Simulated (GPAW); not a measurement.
# SiO2: what the settings do to the optical spectrum

How far do the settings move the optical read-outs of SiO2?

Calculated with GPAW 26.7.0; DFT, PBE, plane-wave PAW (GPAW data sets), scalar-relativistic, RPA, optical limit.

Most raw output is cut from this account.

**1. The structure**

Symmetry: P3_221, No. 154, trigonal system. The conventional cell has a = 4.916 Å, b = 4.916 Å, c = 5.408 Å, α = 90.00°, β = 90.00°, γ = 120.00°. Nearest to Si lie 4 O at 1.61 Å. Nearest to O lie 2 Si at 1.61 Å. Farther neighbours and most contacts between anions are not listed.

As a file:

```cif
data_structure
_symmetry_space_group_name_H-M 'P 1'
_symmetry_Int_Tables_number 1
_cell_length_a 4.9164
_cell_length_b 4.9164
_cell_length_c 5.4084
_cell_angle_alpha 90.000
_cell_angle_beta 90.000
_cell_angle_gamma 120.000
_cell_volume 113.21
loop_
_atom_site_label
_atom_site_type_symbol
_atom_site_fract_x
_atom_site_fract_y
_atom_site_fract_z
_atom_site_occupancy
Si1 Si 0.53027 0.53027 0.00000 1
Si2 Si 0.00000 0.46973 0.33333 1
Si3 Si 0.46973 0.00000 0.66667 1
O4 O 0.58646 0.85404 0.88109 1
O5 O 0.14596 0.73242 0.54775 1
O6 O 0.26758 0.41354 0.21442 1
O7 O 0.85404 0.58646 0.11891 1
O8 O 0.73242 0.14596 0.45225 1
O9 O 0.41354 0.26758 0.78558 1
```

**2. Ground state**

First the ground state: is it a metal or has it a gap?

This step: DFT, PBE, plane-wave PAW (GPAW data sets), scalar-relativistic, ground state (GPAW 26.7.0).

The input, gs.py:

```python
from ase import Atoms
from ase.dft.bandgap import bandgap
from gpaw import GPAW, PW, FermiDirac

atoms = Atoms(['Si', 'Si', 'Si', 'O', 'O', 'O', 'O', 'O', 'O'],
              cell=[[4.916360000000, 0.000000000000, 0.000000000000],
                    [-2.458180000000, 4.257692654100, 0.000000000000],
                    [0.000000000000, 0.000000000000, 5.408400000000]],
              scaled_positions=[[0.530270000000, 0.530270000000, 0.000000000000],
                                [0.000000000000, 0.469730000000, 0.333333333300],
                                [0.469730000000, 0.000000000000, 0.666666666700],
                                [0.586460000000, 0.854040000000, 0.881086666700],
                                [0.145960000000, 0.732420000000, 0.547753333300],
                                [0.267580000000, 0.413540000000, 0.214420000000],
                                [0.854040000000, 0.586460000000, 0.118913333300],
                                [0.732420000000, 0.145960000000, 0.452246666700],
                                [0.413540000000, 0.267580000000, 0.785580000000]],
              pbc=[True, True, True])
atoms.calc = GPAW(mode=PW(550), xc='PBE', kpts={'size': (6, 6, 5), 'gamma': True},
                  occupations=FermiDirac(0.05), maxiter=150, txt='gs.txt')
print('energy (eV)', atoms.get_potential_energy())
print('Fermi level (eV)', atoms.calc.get_fermi_level())
print('valence electrons', atoms.calc.get_number_of_electrons())
print('gap (eV)', bandgap(atoms.calc, output=None)[0])
print('direct gap (eV)', bandgap(atoms.calc, direct=True, output=None)[0])
atoms.calc.write('gs.gpw')
```

Run with:

```sh
OMP_NUM_THREADS=1 python gs.py
```

Wall time 1.9 min (1 thread of Arm Neoverse V1, shared host); peak memory 0.31 GiB.

Read-outs, printed or worked out from the files:

```
energy                 : -70.3560 eV
Fermi energy           : 2.681 eV
gap on the k-mesh      : 6.010 eV
direct gap on the mesh : 6.330 eV
electrons              : 48
```

There is a gap, 6.01 eV on this mesh (points off the mesh can give less), so no carriers' term is needed.

**3. Bands for the response**

The response needs many more empty bands than the density does.

This step: DFT, PBE, plane-wave PAW (GPAW data sets), scalar-relativistic, bands at fixed density (GPAW 26.7.0).

The input, nscf.py:

```python
from ase.dft.bandgap import bandgap
from gpaw import GPAW, FermiDirac

calc = GPAW('gs.gpw').fixed_density(kpts={'size': (6, 6, 5), 'gamma': True}, nbands=72, convergence={'bands': 66},
                                    occupations=FermiDirac(0.001), txt='nscf.txt')
print('gap (eV)', bandgap(calc, output=None)[0])
print('direct gap (eV)', bandgap(calc, direct=True, output=None)[0])
print('top band over the Fermi level (eV)', min(calc.get_eigenvalues(kpt=k)[65] for k in range(len(calc.get_ibz_k_points()))) - calc.get_fermi_level())
calc.write('full.gpw', mode='all')
```

Run with:

```sh
OMP_NUM_THREADS=1 python nscf.py
```

Run time: 8.7 min. Hardware: 1 thread; peak memory 0.46 GiB.

**4. Dielectric function, RPA**

Local fields let the induced charge screen the field inside the cell, which as a rule lowers ε, most along directions where the density is uneven.

This step: DFT, PBE, plane-wave PAW (GPAW data sets), scalar-relativistic, RPA, optical limit (GPAW 26.7.0).

The input, df.py:

```python
from gpaw.response.df import DielectricFunction

df = DielectricFunction('full.gpw', frequencies={'type': 'nonlinear', 'domega0': 0.03, 'omega2': 8},
                        ecut=50,
                        eta=0.12,
                        nbands=66,
                        txt='df.txt')
for direction in ['x', 'z']:
    df.get_dielectric_function(xc='RPA', direction=direction, filename=f'df_{direction}.csv')
```

Run with:

```sh
OMP_NUM_THREADS=1 python df.py
```

The job ended after 60 s (1 thread; peak memory 0.39 GiB).

This step gave:

| Item | Value |
| --- | --- |
| electronic dielectric constant ε∞, mean over x, y and z (by symmetry where fewer were run) | 2.321 |

Sum at mesh points, not converged in k; values under the direct gap are tails of Lorentzian lines. Table of Im ε by photon energy; read off at these points:

```csv
photon energy (eV),E ∥ x,E ∥ z
0.00,0,0
0.50,9.7e-4,0.00102
1.00,0.00197,0.00206
1.50,0.00302,0.00316
2.00,0.00416,0.00434
2.50,0.00541,0.00566
3.00,0.00683,0.00715
3.50,0.00849,0.00890
4.00,0.0105,0.0110
4.50,0.0130,0.0136
5.00,0.0162,0.0170
5.50,0.0206,0.0217
6.00,0.0273,0.0287
6.50,0.0409,0.0408
7.00,0.0719,0.0698
7.50,0.249,0.241
8.00,0.605,0.764
8.50,0.689,0.713
9.00,1.29,1.63
9.50,1.95,2.57
9.68,2.23,3.10
10.00,2.72,2.81
10.50,2.95,2.32
11.00,2.37,2.27
11.50,1.95,1.77
12.00,1.81,2.06
12.50,1.90,1.77
13.00,1.89,2.07
13.50,1.87,1.80
```

The Im ε (E ∥ x) has its highest peak at 10.4 eV. 

**5. Scissors of 2 eV**

A scissors shift moves all empty bands up rigidly, as a cheap stand-in for the quasiparticle correction.

Edit df.py of step 4 so:

```diff
@@ -6,2 +6,3 @@
                         nbands=66,
+                        eshift=2,
                         txt='df.txt')
```

Run with:

```sh
OMP_NUM_THREADS=1 python df.py
```

Elapsed: 63 s, on 1 thread; peak memory 0.39 GiB.

Read-outs, printed or worked out from the files:

```
electronic dielectric constant ε∞, mean over x, y and z (by symmetry where fewer were run) : 2.155
```

The runs together, line E ∥ x. The Im ε, E ∥ x by photon energy; read off at these points:

```csv
photon energy (eV),base run,scissors of 2 eV
0.00,0,0
0.50,9.7e-4,6.0e-4
1.00,0.00197,0.00122
1.50,0.00302,0.00185
2.00,0.00416,0.00252
2.50,0.00541,0.00323
3.00,0.00683,0.00400
3.50,0.00849,0.00486
4.00,0.0105,0.00583
4.50,0.0130,0.00693
5.00,0.0162,0.00823
5.50,0.0206,0.00977
6.00,0.0273,0.0117
6.50,0.0409,0.0141
7.00,0.0719,0.0172
7.50,0.249,0.0216
8.00,0.605,0.0282
8.50,0.689,0.0418
9.00,1.29,0.0730
9.50,1.95,0.244
10.00,2.72,0.602
10.50,2.95,0.695
11.00,2.37,1.29
11.50,1.95,1.95
12.00,1.81,2.72
12.42,1.86,3.04
12.50,1.90,2.94
13.00,1.89,2.38
13.50,1.87,1.96
```

ε∞ goes from 2.32 to 2.16, at about the same cost with the bands' step included (this step alone took 63 s, against 60 s).

The Im ε, E ∥ x (base run) has its highest peak at 10.4 eV. 

**6. Scissors of 3 eV**

Edit df.py of step 5 so:

```diff
@@ -6,3 +6,3 @@
                         nbands=66,
-                        eshift=2,
+                        eshift=3,
                         txt='df.txt')
```

Run with:

```sh
OMP_NUM_THREADS=1 python df.py
```

Run time: 59 s. Hardware: 1 thread; peak memory 0.39 GiB.

This step gave:

- electronic dielectric constant ε∞, mean over x, y and z (by symmetry where fewer were run): 2.088

The Im ε, E ∥ x has structure finer than the step of the table below, so its rows give means over 0.5 eV, whole bins alone (the curve runs from 0 to 14.0 eV). Peaks (eV: height): base run 10.45: 3.02; scissors of 3 eV 13.43: 3.04.

The runs together, line E ∥ x. The Im ε, E ∥ x by photon energy; means over each step:

```csv
photon energy (eV),base run,scissors of 3 eV
0.5,9.7e-4,4.9e-4
1.0,0.00198,9.9e-4
1.5,0.00303,0.00150
2.0,0.00416,0.00203
2.5,0.00541,0.00259
3.0,0.00684,0.00320
3.5,0.00850,0.00386
4.0,0.0105,0.00458
4.5,0.0130,0.00540
5.0,0.0162,0.00633
5.5,0.0207,0.00740
6.0,0.0276,0.00866
6.5,0.0420,0.0102
7.0,0.0752,0.0121
7.5,0.220,0.0145
8.0,0.591,0.0176
8.5,0.790,0.0220
9.0,1.29,0.0288
9.5,1.99,0.0431
10.0,2.62,0.0766
10.5,2.87,0.222
11.0,2.35,0.591
11.5,1.97,0.792
12.0,1.82,1.30
12.5,1.90,1.99
13.0,1.89,2.62
13.5,1.89,2.88
```

ε∞ goes from 2.32 to 2.09, at about the same cost with the bands' step included (this step alone took 59 s, against 60 s).

**7. ALDA kernel**

The adiabatic LDA kernel adds short-range exchange and correlation to the response; in crystals it binds no excitons.

This step: DFT, PBE, plane-wave PAW (GPAW data sets), scalar-relativistic, linear-response TDDFT with the ALDA kernel, optical limit (GPAW 26.7.0).

The input, df.py:

```python
from gpaw.response.df import DielectricFunction

df = DielectricFunction('full.gpw', frequencies={'type': 'nonlinear', 'domega0': 0.03, 'omega2': 8},
                        ecut=50,
                        eta=0.12,
                        nbands=66,
                        txt='df.txt')
for direction in ['x', 'z']:
    df.get_dielectric_function(xc='ALDA', direction=direction, filename=f'df_{direction}.csv')
```

Run with:

```sh
OMP_NUM_THREADS=1 python df.py
```

It took 74 s on 1 thread; peak memory 0.75 GiB.

This step gave:

```
electronic dielectric constant ε∞, mean over x, y and z (by symmetry where fewer were run) : 2.376
```

The runs together, line E ∥ x. Table of Im ε, E ∥ x by photon energy; read off at these points:

```csv
photon energy (eV),base run,ALDA kernel
0.00,0,0
0.50,9.7e-4,0.00102
1.00,0.00197,0.00208
1.50,0.00302,0.00318
2.00,0.00416,0.00437
2.50,0.00541,0.00569
3.00,0.00683,0.00718
3.50,0.00849,0.00893
4.00,0.0105,0.0110
4.50,0.0130,0.0136
5.00,0.0162,0.0170
5.50,0.0206,0.0216
6.00,0.0273,0.0287
6.50,0.0409,0.0428
7.00,0.0719,0.0747
7.50,0.249,0.257
8.00,0.605,0.631
8.50,0.689,0.711
9.00,1.29,1.36
9.50,1.95,2.06
10.00,2.72,2.87
10.38,3.02,3.13
10.50,2.95,3.00
11.00,2.37,2.38
11.50,1.95,2.02
12.00,1.81,2.03
12.50,1.90,2.16
13.00,1.89,2.05
13.50,1.87,2.05
```

ε∞ goes from 2.32 to 2.38, at about the same cost with the bands' step included (this step alone took 74 s, against 60 s).

The Im ε, E ∥ x (base run) has its highest peak at 10.4 eV. 

**8. ALDA kernel with scissors of 0.5 eV**

ALDA on top of RPA lets exchange and correlation respond too.

Edit df.py of step 7 so:

```diff
@@ -6,2 +6,3 @@
                         nbands=66,
+                        eshift=0.5,
                         txt='df.txt')
```

Run with:

```sh
OMP_NUM_THREADS=1 python df.py
```

It took 83 s on 1 thread; peak memory 0.75 GiB.

This step gave:

```
electronic dielectric constant ε∞, mean over x, y and z (by symmetry where fewer were run) : 2.326
```

The runs together, line E ∥ x. Table of Im ε, E ∥ x by photon energy; read off at these points:

```csv
photon energy (eV),base run,ALDA kernel with scissors of 0.5 eV
0.00,0,0
0.50,9.7e-4,9.0e-4
1.00,0.00197,0.00182
1.50,0.00302,0.00279
2.00,0.00416,0.00382
2.50,0.00541,0.00494
3.00,0.00683,0.00620
3.50,0.00849,0.00765
4.00,0.0105,0.00935
4.50,0.0130,0.0114
5.00,0.0162,0.0140
5.50,0.0206,0.0173
6.00,0.0273,0.0220
6.50,0.0409,0.0290
7.00,0.0719,0.0431
7.50,0.249,0.0749
8.00,0.605,0.252
8.50,0.689,0.626
9.00,1.29,0.714
9.50,1.95,1.36
10.00,2.72,2.07
10.50,2.95,2.87
10.88,2.50,3.13
11.00,2.37,3.00
11.50,1.95,2.39
12.00,1.81,2.02
12.50,1.90,2.03
13.00,1.89,2.16
13.50,1.87,2.05
```

ε∞ goes from 2.32 to 2.33, at about the same cost with the bands' step included (this step alone took 83 s, against 60 s). Kernel and scissors change together here, so their effects are mixed.

**9. ALDA kernel with scissors of 1 eV**

Edit df.py of step 8 so:

```diff
@@ -6,3 +6,3 @@
                         nbands=66,
-                        eshift=0.5,
+                        eshift=1,
                         txt='df.txt')
```

Run with:

```sh
OMP_NUM_THREADS=1 python df.py
```

Elapsed: 80 s, on 1 thread; peak memory 0.75 GiB.

Read-outs, printed or worked out from the files:

- electronic dielectric constant ε∞, mean over x, y and z (by symmetry where fewer were run): 2.281

The runs together, line E ∥ x. The Im ε, E ∥ x by photon energy; read off at these points:

```csv
photon energy (eV),base run,ALDA kernel with scissors of 1 eV
0.00,0,0
0.50,9.7e-4,8.0e-4
1.00,0.00197,0.00161
1.50,0.00302,0.00246
2.00,0.00416,0.00335
2.50,0.00541,0.00433
3.00,0.00683,0.00541
3.50,0.00849,0.00663
4.00,0.0105,0.00804
4.50,0.0130,0.00971
5.00,0.0162,0.0117
5.50,0.0206,0.0143
6.00,0.0273,0.0176
6.50,0.0409,0.0222
7.00,0.0719,0.0292
7.50,0.249,0.0433
8.00,0.605,0.0754
8.50,0.689,0.254
9.00,1.29,0.628
9.50,1.95,0.715
10.00,2.72,1.36
10.50,2.95,2.07
11.00,2.37,2.87
11.40,2.03,3.13
11.50,1.95,3.00
12.00,1.81,2.38
12.50,1.90,2.01
13.00,1.89,2.03
13.50,1.87,2.16
```

ε∞ goes from 2.32 to 2.28, at about the same cost with the bands' step included (this step alone took 80 s, against 60 s). Kernel and scissors change together here, so their effects are mixed.

**10. Cost and result**

Times include the step that made the bands; memory is that of the last step alone.

Times are for 1 thread of Arm Neoverse V1, shared host. The runs compared:

```csv
no.,run,"electronic dielectric constant ε∞, mean over x, y and z (by symmetry where fewer were run)",time,memory (GiB)
1,"dielectric function, RPA",2.321,9.7 min,0.39
2,scissors of 2 eV,2.155,9.7 min,0.39
3,scissors of 3 eV,2.088,9.7 min,0.39
4,ALDA kernel,2.376,9.9 min,0.75
5,ALDA kernel with scissors of 0.5 eV,2.326,10 min,0.75
6,ALDA kernel with scissors of 1 eV,2.281,10 min,0.75
```

**11. Results**

```
electronic dielectric constant ε∞, mean over x, y and z (by symmetry where fewer were run) (RPA) : 2.32
```

What this shows: ε∞ moves most in “scissors of 3 eV” (-10 %), “scissors of 2 eV” (-7 %) and “ALDA kernel” (+2 %). It changes by under 1 % in “ALDA kernel with scissors of 0.5 eV”. On the mesh the gap is 6.01 eV and the least direct gap 6.33 eV, so on this mesh the band edges lie at different points. Across the runs of step 10 the electronic dielectric constant ε∞, mean over x, y and z (by symmetry where fewer were run) runs from 2.09 (scissors of 3 eV) to 2.38 (ALDA kernel). In the base spectrum excitons and phonon-assisted transitions are missing; PBE gaps are as a rule too small, which pulls the onset down and ε∞ up. In this version of GPAW the matrix elements of the optical limit are incomplete, which can lower ε − 1 by up to a tenth where first-row anions or d states rule, and shift it by more in d metals. In the base run the sum runs over mesh points 0.25 Å⁻¹ apart with no interpolation, so peaks are partly noise of the mesh and static values carry its error.

[Machine, clock and banner lines and Python warnings are left out of the logs.]

[Logs are printed without paths, hosts, clocks, repeated set-up lines and the standing remarks that a program may print on its own settings, such as how far it seeks lower states.]

[Hosts, paths, dates, database ids (printed as entryN), source tags and the programs' standing remarks are cut or masked in the printed files.]
